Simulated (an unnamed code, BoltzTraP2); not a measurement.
# ZnS: deformation potentials from strained cells

What does a small strain do to the gap and valleys of ZnS?

Program: the unnamed code. Level of theory: DFT PBEsol, scalar-relativistic, plane waves, PAW. Results are calculated unless marked as measured.

Experimental background.

For ZnS, zincblende (literature value, sample not described, 19 K), “Electronic, vibrational, and thermodynamic properties of ZnS (zincblende and rocksalt structure)” (2009, arxiv:0911.5022) quotes earlier work: band gap (direct gap E0 at Gamma) 3.85 eV [literature value at 19 K; includes electron-phonon renormalization, which the paper puts …].

The database entry behind the starting cell differs from later determinations by our own check (about 0.1 % short), so it need not match the best structure at ambient conditions.

**1. Starting point**

It takes space group F-43m (No. 216, cubic). Conventional cell: a = 5.404 Å, b = 5.404 Å, c = 5.404 Å, α = 90.00°, β = 90.00°, γ = 90.00°. Zn has 4 S at 2.34 Å nearest. S has 4 Zn at 2.34 Å nearest. Farther neighbours and most contacts between anions are not listed.

**2. Run at the given cell**

The cell keeps its given size, so that the results do not carry the functional's error in volume. Symmetry or small forces leave the ions in place.

Input file input.yaml:

```yaml
crystal:
  lattice:
    - [0.0, 2.702, 2.702]
    - [2.702, 0.0, 2.702]
    - [2.702, 2.702, 0.0]
  atoms:
    - { symbol: Zn, position: [0.75, 0.75, 0.75] }
    - { symbol: S, position: [0.0, 0.0, 0.0] }
kpoints:
  mp_grid: { grid: [10, 10, 10] }
hamiltonian:
  xc: pbesol
scf:
  occupations: { method: gaussian, width: 0.02 }
output:
  forces: true
  stress: true
  eigenvalues: true
  populations: true
```

On the command line:

```console
dft run input.yaml --threads 4 --pin off --max-ram 9216MiB --backend cpu --events-out ev --progress --plain --runs-dir out
```

Numbers of over 12 decimals in the logs are rounded to 6 here.

What it wrote:

```text
Engine: dft, x86_64-unknown-linux-gnu
Pseudopotentials: kind: paw
Pseudopotential: Zn, paw, valence charge 12, recommended cutoff 420 eV (normal), Zn.paw
Pseudopotential: S, paw, valence charge 6, recommended cutoff 420 eV (normal), S.paw
Functional definition: PBEsol
  exchange = pbesol_x
  correlation = pbesol_c
Crystal: 2 atoms, lattice volume = 39.454 Å³
[...]
k-point 1: bands = [... 5 lower, -0.1895, 4.8720, 5.5876, 5.5876, 8.2896, 11.8636, 12.1317, 12.1317]
  k-point 2: bands = [... 5 lower, -0.1897, 3.5011, 5.3482, 5.3482, 8.9447, 12.0839, 12.4715, 12.4715]
  k-point 46: bands = [... 5 lower, 0.1977, 1.0532, 2.9359, 2.9742, 10.8423, 11.3416, 13.9074, 14.0858]
--- Löwdin populations: 2 sites ---
  site symbol       q [e]
     0     Zn     10.7310
     1      S      7.0645
  spilling = 0.011358 (of n_electrons = 18.000000)
[key lines of the parts left out:]
SCF converged after 6 iterations
Free energy (F): -4167.433970 eV
Fermi energy:    6.672667 eV
P = ⅓ Tr σ = -1.9726 GPa (-19.726 kbar)
```

It took 0.93 s on 4 threads of Intel Xeon Platinum 8375C at 2.90GHz (Ice Lake), shared host; peak memory 0.39 GiB.

This step gave:

- free energy: -4167.4340 eV
- pressure: -1.973 GPa
- energy per atom: -2083.7170 eV
- volume per atom: 19.73 Å³
- VBM k: 0, 0, 0
- CBM k: 0, 0, 0
- gap on the ground-state mesh: 1.972 eV
- direct gap on the ground-state mesh: 1.972 eV

At this level the gap is 1.97 eV on the k-mesh of the self-consistent run, which can miss the band edges.

**3. Curvature at the band edges**

Central differences along 13 directions give the curvature at each extremum. Two step lengths are used, which the caption names.

input.yaml, the sections that differ from step 2:

```yaml
scf:
  occupations: { method: gaussian, width: 0.01 }
  n_extra_bands: 8
output:
  eigenvalues: true
  eigenstates:
    kpoints:
      - [0.0, 0.0, 0.0]
      - [0.0, 0.003440293, 0.003440293]
      - [0.003440293, 0.0, 0.003440293]
      - [0.003440293, 0.003440293, 0.0]
      - [0.002432655, 0.002432655, 0.004865309]
      - [-0.002432655, 0.002432655, 0.0]
      - [0.002432655, 0.004865309, 0.002432655]
      - [-0.002432655, 0.0, 0.002432655]
      [... 98 more points cut here ...]
checkpoint:
  read: start.run
  write: ck
  compress: false
  write_wavefunctions: false
  write_every: 100000
# crystal, kpoints, hamiltonian: as in step 2
```

What it wrote:

```text
Warning: checkpoint.read: basis.xc_grid differs: saved 2, current 1 (points along each axis for each point of the dense box; where the key is left out runs that use forces, runs that use the stress, dielectric runs by a finite field, finite-displacement phonons, runs of phonons.displacement_patterns under a GGA or a meta-GGA, phonons by method: dfpt, dielectric runs by the response, runs on support functions, runs on [...]
[...]
--- Band table (eV; the first three rows and the last of 47) ---
  k-point 0: bands = [... 5 lower, -0.1883, 5.6863, 5.6863, 5.6863, 7.6587, 11.9603, 11.9603, 11.9603, ... 4 higher]
  k-point 1: bands = [... 5 lower, -0.1897, 4.8720, 5.5875, 5.5875, 8.2895, 11.8635, 12.1317, 12.1317, ... 4 higher]
  k-point 2: bands = [... 5 lower, -0.1898, 3.5011, 5.3481, 5.3481, 8.9447, 12.0838, 12.4715, 12.4715, ... 4 higher]
  k-point 46: bands = [... 5 lower, 0.1976, 1.0531, 2.9359, 2.9742, 10.8423, 11.3416, 13.9074, 14.0858, ... 4 higher]
[key lines of the parts left out:]
SCF converged after 2 iterations
Free energy (F): -4167.434003 eV
Fermi energy:    6.672541 eV
```

Run time: 1.6 s. Hardware: 4 threads; peak memory 0.38 GiB.

Numbers from this step:

```
gap                             : 1.972 eV
least direct gap at the extrema : 1.972 eV
```

Principal masses from central differences at 0.008 and 0.03 1/Å; none where several bands meet, where no mass tensor could be fitted or where the gap at the point is too small for a parabola. Band extrema:

| band | point | k1 | k2 | k3 | valleys in the zone | degeneracy | E - E_VBM (eV) | direct gap there (eV) | m1 (m_e) | m2 (m_e) | m3 (m_e) | DOS mass of one valley (m_e) | conductivity mass (m_e) | non-parabolicity (1/eV) |
| --- | --- | --- | --- | --- | --- | --- | --- | --- | --- | --- | --- | --- | --- | --- |
| conduction | Γ | 0 | 0 | 0 | 1 | 1 | 1.972 | 1.972 | 0.162 | 0.162 | 0.162 | 0.162 | 0.162 | - |
| valence | Γ | 0 | 0 | 0 | 1 | 3 | 0 | 1.972 | - | - | - | - | - | - |

The refined gap is 1.972 eV, within a few meV of the value on the ground-state mesh. The valence top is threefold here, which spin–orbit coupling would split.

**4. Strained cell: uniform, +0.5 %**

Uniform scaling of the cell gives the volume potentials and the stiffness against it.

The cell differs from the one that the last finished run ended in (a 3.821 → 3.840 Å, b 3.821 → 3.840 Å, c 3.821 → 3.840 Å).

Input file input.yaml:

```yaml
crystal:
  lattice:
    - [0.0, 2.71551, 2.71551]
    - [2.71551, 0.0, 2.71551]
    - [2.71551, 2.71551, 0.0]
  atoms:
    - { symbol: Zn, position: [0.75, 0.75, 0.75] }
    - { symbol: S, position: [0.0, 0.0, 0.0] }
kpoints:
  mp_grid: { grid: [8, 8, 8] }
hamiltonian:
  xc: pbesol
scf:
  occupations: { method: gaussian, width: 0.01 }
  n_extra_bands: 8
output:
  forces: true
  stress: true
  eigenvalues: true
  eigenstates: { kpoints: [[0.0, 0.0, 0.0], [0.0, 0.0, 0.0]] }
  write_potential: true
  volumetric_format: npy
```

What it wrote:

```text
[...]
Crystal: 2 atoms, lattice volume = 40.048 Å³
Basis set: ecut = 420 eV, 749 PW (Γ), exchange–correlation on 54×54×54 points (8 copies of the dense FFT grid, shifted against one another)
Bands: 17, of which v1, the nominal top of the filled ones, is band 9 counted from 1 (8 counted from 0)
Symmetry: 24 space group operations
[...]
k-points: 29 of 512 (time reversal used)
[...]
k-point 0: bands = [... 5 lower, -0.3400, 5.4939, 5.4939, 5.4939, 7.4028, 11.7784, 11.7784, 11.7784, ... 4 higher]
  k-point 1: bands = [... 5 lower, -0.3417, 4.3596, 5.3481, 5.3481, 8.2481, 11.6639, 12.0280, 12.0280, ... 4 higher]
  k-point 2: bands = [... 5 lower, -0.3387, 2.6528, 5.0310, 5.0310, 8.8065, 12.2522, 12.3921, 12.3921, ... 4 higher]
  k-point 28: bands = [... 5 lower, 0.0492, 0.9283, 2.7671, 2.7938, 11.0488, 11.4033, 13.1879, 13.5382, ... 4 higher]
[key lines of the parts left out:]
SCF converged after 6 iterations
Free energy (F): -4167.424434 eV
Fermi energy:    6.448359 eV
P = ⅓ Tr σ = -2.9839 GPa (-29.839 kbar)
```

It took 0.79 s on 4 threads; peak memory 0.38 GiB; 2.3 s of CPU time.

From the run's Fermi level; bands 1 to 9 are filled. Levels at the listed points:

| k1 | k2 | k3 | band 7 (eV) | band 8 (eV) | band 9 (eV) | band 10 (eV) | band 11 (eV) | band 12 (eV) |
| --- | --- | --- | --- | --- | --- | --- | --- | --- |
| 0 | 0 | 0 | -0.9545 | -0.9545 | -0.9545 | 0.9544 | 5.33 | 5.33 |
| 0 | 0 | 0 | -0.9545 | -0.9545 | -0.9545 | 0.9544 | 5.33 | 5.33 |

The pressure is -2.98 GPa.

The run ends at a pressure of -2.98 GPa.

**5. Strained cell: uniform, -0.5 %**

The opposite sign, so that central differences cancel the even orders.

The cell differs from the one that the last finished run ended in (a 3.840 → 3.802 Å, b 3.840 → 3.802 Å, c 3.840 → 3.802 Å).

Changes to input.yaml since step 4:

```diff
@@ -2,5 +2,5 @@
   lattice:
-    - [0.0, 2.71551, 2.71551]
-    - [2.71551, 0.0, 2.71551]
-    - [2.71551, 2.71551, 0.0]
+    - [0.0, 2.68849, 2.68849]
+    - [2.68849, 0.0, 2.68849]
+    - [2.68849, 2.68849, 0.0]
   atoms:
```

What it wrote:

```text
[...]
Crystal: 2 atoms, lattice volume = 38.865 Å³
Basis set: ecut = 420 eV, 749 PW (Γ), exchange–correlation on 54×54×54 points (8 copies of the dense FFT grid, shifted against one another)
Bands: 17, of which v1, the nominal top of the filled ones, is band 9 counted from 1 (8 counted from 0)
Symmetry: 24 space group operations
[...]
k-points: 29 of 512 (time reversal used)
[...]
k-point 0: bands = [... 5 lower, -0.0344, 5.8840, 5.8840, 5.8840, 7.9203, 12.1457, 12.1457, 12.1457, ... 4 higher]
  k-point 1: bands = [... 5 lower, -0.0362, 4.7315, 5.7302, 5.7302, 8.7593, 12.0529, 12.4053, 12.4053, ... 4 higher]
  k-point 2: bands = [... 5 lower, -0.0331, 2.9735, 5.3966, 5.3966, 9.2828, 12.7127, 12.7787, 12.7787, ... 4 higher]
  k-point 28: bands = [... 5 lower, 0.3850, 1.1744, 3.0095, 3.0681, 11.4302, 11.9256, 13.6412, 13.9128, ... 4 higher]
[key lines of the parts left out:]
SCF converged after 6 iterations
Free energy (F): -4167.438922 eV
Fermi energy:    6.902151 eV
P = ⅓ Tr σ = -0.8809 GPa (-8.809 kbar)
```

Elapsed: 0.77 s, on 4 threads; peak memory 0.38 GiB.

From the run's Fermi level; bands 1 to 9 are filled. Levels at the listed points:

| k1 | k2 | k3 | band 7 (eV) | band 8 (eV) | band 9 (eV) | band 10 (eV) | band 11 (eV) | band 12 (eV) |
| --- | --- | --- | --- | --- | --- | --- | --- | --- |
| 0 | 0 | 0 | -1.018 | -1.018 | -1.018 | 1.018 | 5.244 | 5.244 |
| 0 | 0 | 0 | -1.018 | -1.018 | -1.018 | 1.018 | 5.244 | 5.244 |

The pressure is -0.88 GPa.

The run ends at a pressure of -0.88 GPa.

**6. Strained cell: along z, +0.5 %**

A stretch along z lowers the symmetry: it can split degenerate edges and shift valleys on the z axis against those on x and y.

The cell differs from the one that the last finished run ended in (a 3.802 → 3.831 Å, b 3.802 → 3.831 Å, c 3.802 → 3.821 Å).

Changes to input.yaml since step 5:

```diff
@@ -2,5 +2,5 @@
   lattice:
-    - [0.0, 2.68849, 2.68849]
-    - [2.68849, 0.0, 2.68849]
-    - [2.68849, 2.68849, 0.0]
+    - [0.0, 2.702, 2.71551]
+    - [2.702, 0.0, 2.71551]
+    - [2.702, 2.702, 0.0]
   atoms:
```

What it wrote:

```text
[...]
Crystal: 2 atoms, lattice volume = 39.651 Å³
Basis set: ecut = 420 eV, 749 PW (Γ), exchange–correlation on 54×54×54 points (8 copies of the dense FFT grid, shifted against one another)
Bands: 17, of which v1, the nominal top of the filled ones, is band 9 counted from 1 (8 counted from 0)
Symmetry: 8 space group operations
[...]
k-points: 59 of 512 (time reversal used)
[...]
k-point 0: bands = [... 5 lower, -0.2382, 5.6101, 5.6280, 5.6280, 7.5730, 11.8993, 11.8999, 11.8999, ... 4 higher]
  k-point 1: bands = [... 5 lower, -0.2401, 4.4818, 5.4664, 5.4809, 8.4163, 11.7918, 12.1508, 12.1545, ... 4 higher]
  k-point 2: bands = [... 5 lower, -0.2376, 2.7582, 5.1410, 5.1613, 8.9635, 12.3997, 12.5128, 12.5304, ... 4 higher]
  k-point 58: bands = [... 5 lower, -0.0309, 1.0154, 3.4094, 3.4094, 8.8832, 9.6114, 16.3522, 17.4358, ... 4 higher]
[key lines of the parts left out:]
SCF converged after 6 iterations
Free energy (F): -4167.430932 eV
Fermi energy:    6.600512 eV
P = ⅓ Tr σ = -2.3174 GPa (-23.174 kbar)
```

Elapsed: 1.2 s, on 4 threads; peak memory 0.41 GiB; 3.9 s of CPU time.

From the run's Fermi level; bands 1 to 9 are filled. Levels at the listed points:

| k1 | k2 | k3 | band 7 (eV) | band 8 (eV) | band 9 (eV) | band 10 (eV) | band 11 (eV) | band 12 (eV) |
| --- | --- | --- | --- | --- | --- | --- | --- | --- |
| 0 | 0 | 0 | -0.9904 | -0.9725 | -0.9725 | 0.9725 | 5.299 | 5.299 |
| 0 | 0 | 0 | -0.9904 | -0.9725 | -0.9725 | 0.9725 | 5.299 | 5.299 |

The run ends at a pressure of -2.32 GPa.

**7. Strained cell: along z, -0.5 %**

The same strain reversed: the difference of the two runs gives the linear term.

The cell differs from the one that the last finished run ended in (a 3.831 → 3.812 Å, b 3.831 → 3.812 Å, γ 59.8 → 60.2°).

Changes to input.yaml since step 6:

```diff
@@ -2,4 +2,4 @@
   lattice:
-    - [0.0, 2.702, 2.71551]
-    - [2.702, 0.0, 2.71551]
+    - [0.0, 2.702, 2.68849]
+    - [2.702, 0.0, 2.68849]
     - [2.702, 2.702, 0.0]
```

What it wrote:

```text
[...]
Crystal: 2 atoms, lattice volume = 39.256 Å³
Basis set: ecut = 420 eV, 749 PW (Γ), exchange–correlation on 54×54×54 points (8 copies of the dense FFT grid, shifted against one another)
Bands: 17, of which v1, the nominal top of the filled ones, is band 9 counted from 1 (8 counted from 0)
Symmetry: 8 space group operations
[...]
k-points: 59 of 512 (time reversal used)
[...]
k-point 0: bands = [... 5 lower, -0.1362, 5.7462, 5.7462, 5.7639, 7.7455, 12.0219, 12.0219, 12.0227, ... 4 higher]
  k-point 1: bands = [... 5 lower, -0.1382, 4.6058, 5.5937, 5.6083, 8.5867, 11.9214, 12.2762, 12.2806, ... 4 higher]
  k-point 2: bands = [... 5 lower, -0.1356, 2.8651, 5.2628, 5.2832, 9.1223, 12.5530, 12.6374, 12.6638, ... 4 higher]
  k-point 58: bands = [... 5 lower, 0.0854, 1.1458, 3.4676, 3.4676, 8.9568, 9.6752, 16.6271, 17.6190, ... 4 higher]
[key lines of the parts left out:]
SCF converged after 6 iterations
Free energy (F): -4167.435771 eV
Fermi energy:    6.754688 eV
P = ⅓ Tr σ = -1.6165 GPa (-16.165 kbar)
```

Wall time 1.1 s (4 threads); peak memory 0.41 GiB; 3.5 s of CPU time.

From the run's Fermi level; bands 1 to 9 are filled. Levels at the listed points:

| k1 | k2 | k3 | band 7 (eV) | band 8 (eV) | band 9 (eV) | band 10 (eV) | band 11 (eV) | band 12 (eV) |
| --- | --- | --- | --- | --- | --- | --- | --- | --- |
| 0 | 0 | 0 | -1.008 | -1.008 | -0.9908 | 0.9908 | 5.267 | 5.267 |
| 0 | 0 | 0 | -1.008 | -1.008 | -0.9908 | 0.9908 | 5.267 | 5.267 |

The run ends at a pressure of -1.62 GPa.

**8. Strained cell: shear along [111], +0.5 %**

A shear along [111] gives the trigonal potential and C44. The ions follow it, since the sublattices can shift against each other.

The cell differs from the one that the last finished run ended in (a 3.812 → 3.840 Å, b 3.812 → 3.840 Å, c 3.821 → 3.840 Å, α 59.9 → 59.3°, β 59.9 → 59.3°, γ 60.2 → 59.3°).

input.yaml, the sections that differ from step 7:

```yaml
crystal:
  lattice:
    - [0.02702, 2.71551, 2.71551]
    - [2.71551, 0.02702, 2.71551]
    - [2.71551, 2.71551, 0.02702]
  atoms:
    - { symbol: Zn, position: [0.75, 0.75, 0.75] }
    - { symbol: S, position: [0.0, 0.0, 0.0] }
relax:
  adjacent_minimum: "off"
  f_tol: 0.002
  max_steps: 30
# kpoints, hamiltonian, scf, output: as in step 7
```

What it wrote:

```text
[...]
k-point 64: bands = [... 5 lower, -0.0052, 0.3003, 4.8631, 4.8631, 8.9886, 12.5702, 12.5702, 14.3381, ... 4 higher]
--- Relaxed structure (4 steps of the walk, 4 accepted, 0 SCFs on fresh bases) ---
  F+E_penalty+E_count = -4167.43193041 eV   max|allowed force component| = 1.110e-3 eV/Å
  atoms:
    - { symbol: Zn, position: [0.750845, 0.750845, 0.750845] }
    - { symbol: S, position: [-0.000845472, -0.000845472, -0.000845472] }
[key lines of the parts left out:]
SCF converged after 2 iterations
Free energy (F): -4167.431930 eV
Fermi energy:    6.685126 eV
P = ⅓ Tr σ = -1.9683 GPa (-19.683 kbar)
```

The job ended after 3.7 s (4 threads; peak memory 0.45 GiB).

From the run's Fermi level; bands 1 to 9 are filled. Levels at the listed points:

| k1 | k2 | k3 | band 7 (eV) | band 8 (eV) | band 9 (eV) | band 10 (eV) | band 11 (eV) | band 12 (eV) |
| --- | --- | --- | --- | --- | --- | --- | --- | --- |
| 0 | 0 | 0 | -1.052 | -0.9706 | -0.9706 | 0.9706 | 5.152 | 5.343 |
| 0 | 0 | 0 | -1.052 | -0.9706 | -0.9706 | 0.9706 | 5.152 | 5.343 |

The relaxation ends 0.3 meV an atom lower, with a largest force component of 0.0011 eV/Å.

(Continued in part 2 of 2.)

[Launcher and loader lines and one remark on files are left out of these logs.]

[Logs are printed without paths, hosts, clocks, repeated set-up lines and the standing remarks that a program may print on its own settings, such as how far it seeks lower states.]

[Hosts, paths, dates, database ids (printed as entryN), source tags and the programs' standing remarks are cut or masked in the printed files.]
